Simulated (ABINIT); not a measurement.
# CaF2 (Fluorite): G0W0 in ABINIT against the screening cutoff in the self-energy, part 2 of 2

Wanted: the cheapest screening cutoff in the self-energy that holds the gap of CaF2 (Fluorite).

ABINIT 10.8.3; PBE and many-body steps on it, plane waves. Known limits of the many-body steps: not at the basis limit; coarse k mesh.

So far. Step 2 (Screening, 4×4×4 mesh, 273 bands, screening to 272.1 eV): Local fields lower ε∞ by 8 %. On a Γ-centred mesh this coarse the value itself is usually too large, while a short band sum pulls it down. Step 5 (3.5 Ha): The gap on the mesh goes from 7.33 eV to 10.56 eV, a correction of +3.23 eV.

## 6. 5 Ha

Level of this step: G0W0 on PBE, plane waves, norm-conserving pseudopotentials (ABINIT).

Input file run.abi:

```
acell 3*1.0 Angstrom
rprim 
  0.000000000000 2.731000000000 2.731000000000
  2.731000000000 0.000000000000 2.731000000000
  2.731000000000 2.731000000000 -0.000000000000
ntypat 2
znucl 20 9
natom 3
typat 1 2 2
xred 
  0.000000000000 0.000000000000 0.000000000000
  0.250000000000 0.250000000000 0.250000000000
  0.750000000000 0.750000000000 0.750000000000
pp_dirpath "pseudos"
pseudos "Ca.upf, F.upf"
ecut 36
ngkpt 4 4 4
nshiftk 1
shiftk 0 0 0
kptopt 1
chksymbreak 0
istwfk *1
occopt 1
irdwfk 1
optdriver 4
nband 273
gwcalctyp 0
ecutsigx 36
symsigma 1
nkptgw 2
kptgw 
  0.5000000000 0.5000000000 0.0000000000
  0.0000000000 0.0000000000 0.0000000000
bdgw 
  10 14
  10 15
ecuteps 5
irdscr 1
ppmodel 1
indata_prefix "in"
outdata_prefix "out"
tmpdata_prefix "tmp"
```

On the command line:

```sh
$ OMP_NUM_THREADS=1 mpirun -n 8 abinit run.abi > log
```

The program printed:

```text
.Version 10.8.3 of ABINIT. v10.8.2 released Aug 2026.

 Symmetries : space group Fm -3 m (#225); Bravais cF (face-center cubic)
[... echo of the input left out ...]
== DATASET  1 ==================================================================
-   mpi_nproc: 8, omp_nthreads: 1 (-1 if OMP is not activated)

--- !DatasetInfo
iteration_state: {dtset: 1, }
dimensions: {natom: 3, nkpt: 8, mband: 273, nsppol: 1, nspinor: 1, nspden: 1, mpw: 2874, }
cutoff_energies: {ecut:  36.0, pawecutdg:  -1.0, }
[...]
Band     E0 <VxcDFT>   SigX SigC(E0)      Z dSigC/dE  Sig(E)    E-E0       E
[...]
14  10.399 -14.763  -7.258  -4.127   0.876  -0.141 -11.802   2.961  13.360
       15  10.399 -14.763  -7.258  -4.127   0.876  -0.141 -11.802   2.961  13.360

== END DATASET(S) ==============================================================
================================================================================

 -outvars: echo values of variables after computation  --------
           etotal      0.0000000000E+00
            nband         273
             nkpt           8
          spgroup         225
 [... the other variables as echoed above ...]

 Calculation completed.
```

Wall time 5.7 s (8 MPI ranks of Arm Neoverse V2, shared host); peak memory 1.2 GiB.

Numbers from this step:

```yaml
g0w0_gap_on_the_points_computed: 10.39 eV
starting_gap_on_the_mesh: 7.332 eV
k_of_the_valence_top: 0.5, 0.5, 0
k_of_the_conduction_bottom: 0, 0, 0
least_direct_g0w0_gap_on_the_computed_points: 10.71 eV
```

Against the run before, the gap moves by −0.175 eV.

## 7. 7.5 Ha

Edit run.abi of step 6 so:

```diff
@@ -36,3 +36,3 @@
   10 15
-ecuteps 5
+ecuteps 7.5
 irdscr 1
```

The program printed:

```text
.Version 10.8.3 of ABINIT. v10.8.2 released Aug 2026.

 Symmetries : space group Fm -3 m (#225); Bravais cF (face-center cubic)
[... echo of the input left out ...]
== DATASET  1 ==================================================================
-   mpi_nproc: 8, omp_nthreads: 1 (-1 if OMP is not activated)

--- !DatasetInfo
iteration_state: {dtset: 1, }
dimensions: {natom: 3, nkpt: 8, mband: 273, nsppol: 1, nspinor: 1, nspden: 1, mpw: 2874, }
cutoff_energies: {ecut:  36.0, pawecutdg:  -1.0, }
[...]
Band     E0 <VxcDFT>   SigX SigC(E0)      Z dSigC/dE  Sig(E)    E-E0       E
[...]
14  10.399 -14.763  -7.258  -4.187   0.874  -0.144 -11.862   2.901  13.301
       15  10.399 -14.763  -7.258  -4.187   0.874  -0.144 -11.862   2.901  13.301

== END DATASET(S) ==============================================================
================================================================================

 -outvars: echo values of variables after computation  --------
           etotal      0.0000000000E+00
            nband         273
             nkpt           8
          spgroup         225
 [... the other variables as echoed above ...]

 Calculation completed.
```

It took 15 s on 8 MPI ranks; peak memory 2 GiB.

Numbers from this step:

* G0W0 gap on the points computed: 10.41 eV
* starting gap on the mesh: 7.332 eV
* k of the valence top: 0.5, 0.5, 0
* k of the conduction bottom: 0, 0, 0
* least direct G0W0 gap on the computed points: 10.73 eV

Against the run before, the gap moves by +0.022 eV.

## 8. 10 Ha

Edit run.abi of step 7 so:

```diff
@@ -36,3 +36,3 @@
   10 15
-ecuteps 7.5
+ecuteps 10
 irdscr 1
```

The program printed:

```text
.Version 10.8.3 of ABINIT. v10.8.2 released Aug 2026.

 Symmetries : space group Fm -3 m (#225); Bravais cF (face-center cubic)
[... echo of the input left out ...]
== DATASET  1 ==================================================================
-   mpi_nproc: 8, omp_nthreads: 1 (-1 if OMP is not activated)

--- !DatasetInfo
iteration_state: {dtset: 1, }
dimensions: {natom: 3, nkpt: 8, mband: 273, nsppol: 1, nspinor: 1, nspden: 1, mpw: 2874, }
cutoff_energies: {ecut:  36.0, pawecutdg:  -1.0, }
[...]
Band     E0 <VxcDFT>   SigX SigC(E0)      Z dSigC/dE  Sig(E)    E-E0       E
[...]
14  10.399 -14.763  -7.258  -4.204   0.874  -0.145 -11.879   2.884  13.284
       15  10.399 -14.763  -7.258  -4.204   0.874  -0.145 -11.879   2.884  13.284

== END DATASET(S) ==============================================================
================================================================================

 -outvars: echo values of variables after computation  --------
           etotal      0.0000000000E+00
            nband         273
             nkpt           8
          spgroup         225
 [... the other variables as echoed above ...]

 Calculation completed.
```

Run time: 28 s. Hardware: 8 MPI ranks; peak memory 2.4 GiB; 3.7 min of CPU time.

This step gave:

```yaml
g0w0_gap_on_the_points_computed: 10.41 eV
starting_gap_on_the_mesh: 7.332 eV
k_of_the_valence_top: 0.5, 0.5, 0
k_of_the_conduction_bottom: 0, 0, 0
least_direct_g0w0_gap_on_the_computed_points: 10.73 eV
```

Against the run before, the gap moves by +0.002 eV.

## 9. Side by side

Times are wall times on 8 MPI ranks of Arm Neoverse V2, shared host, good to a factor of about two. A run's time includes the screening step that it read.

| run | mesh | bands | screening cutoff (eV) | DFT gap (eV) | gap on the mesh (eV) | direct (eV) | ε∞ used | time |
| --- | --- | --- | --- | --- | --- | --- | --- | --- |
| 1 Ha | 4×4×4 | 273 | 27.2 | 7.332 | 11.747 | 12.027 | 2.18 | 56 s |
| 2 Ha | 4×4×4 | 273 | 54.4 | 7.332 | 11.209 | 11.529 | 2.18 | 56 s |
| 3.5 Ha | 4×4×4 | 273 | 95.2 | 7.332 | 10.562 | 10.868 | 2.18 | 56 s |
| 5 Ha | 4×4×4 | 273 | 136.1 | 7.332 | 10.387 | 10.706 | 2.18 | 58 s |
| 7.5 Ha | 4×4×4 | 273 | 204.1 | 7.332 | 10.409 | 10.728 | 2.18 | 67 s |
| 10 Ha | 4×4×4 | 273 | 272.1 | 7.332 | 10.411 | 10.730 | 2.18 | 81 s |

## 10. Outcome

```
1 Ha         : 11.747 eV
2 Ha         : 11.209 eV
3.5 Ha       : 10.562 eV
5 Ha         : 10.387 eV
7.5 Ha       : 10.409 eV
10 Ha        : 10.411 eV
known limits : not at the basis limit; coarse k mesh
```

What this shows: The setting moved: screening cutoff in the self-energy. From 1 Ha to 10 Ha the gap moves by −1.34 eV, not steadily: it passes through 10.39 eV. It holds to 0.03 eV from 5 Ha on. Bands and screening cutoff are coupled, so a series along one setting does not show full convergence. Bands and cutoff are finite, so the gap is not at the basis limit. The miss can reach some tenths of an eV and take either sign; the mesh is an error of its own. In the G0W0 runs levels were corrected at 2 k points alone, so a gap called «on the mesh» is the least over those, and an edge elsewhere would be missed. The 4×4×4 mesh is coarse for this cell, which bears on the long-range parts of exchange and screening.

[Paths, hosts, dates, memory and timing lines, banners, echoed tables and standing remarks are left out of the program output.]

[Logs are printed without paths, hosts, clocks, repeated set-up lines and the standing remarks that a program may print on its own settings, such as how far it seeks lower states.]

[Runs of the session that timed out or met a known fault of the program may be left out.]

[Hosts, paths, dates, database ids (printed as entryN), source tags and the programs' standing remarks are cut or masked in the printed files.]

[G0W0 gaps are taken among the corrected bands and points alone; a level outside them can change the order at an edge.]

[Where the unnamed code stands beside ABINIT at settings called matched, ABINIT's density can come from a denser mesh and the files from another edition; pairs whose starting gaps differed by over 0.03 eV were left out, so agreement reads better than it is.]
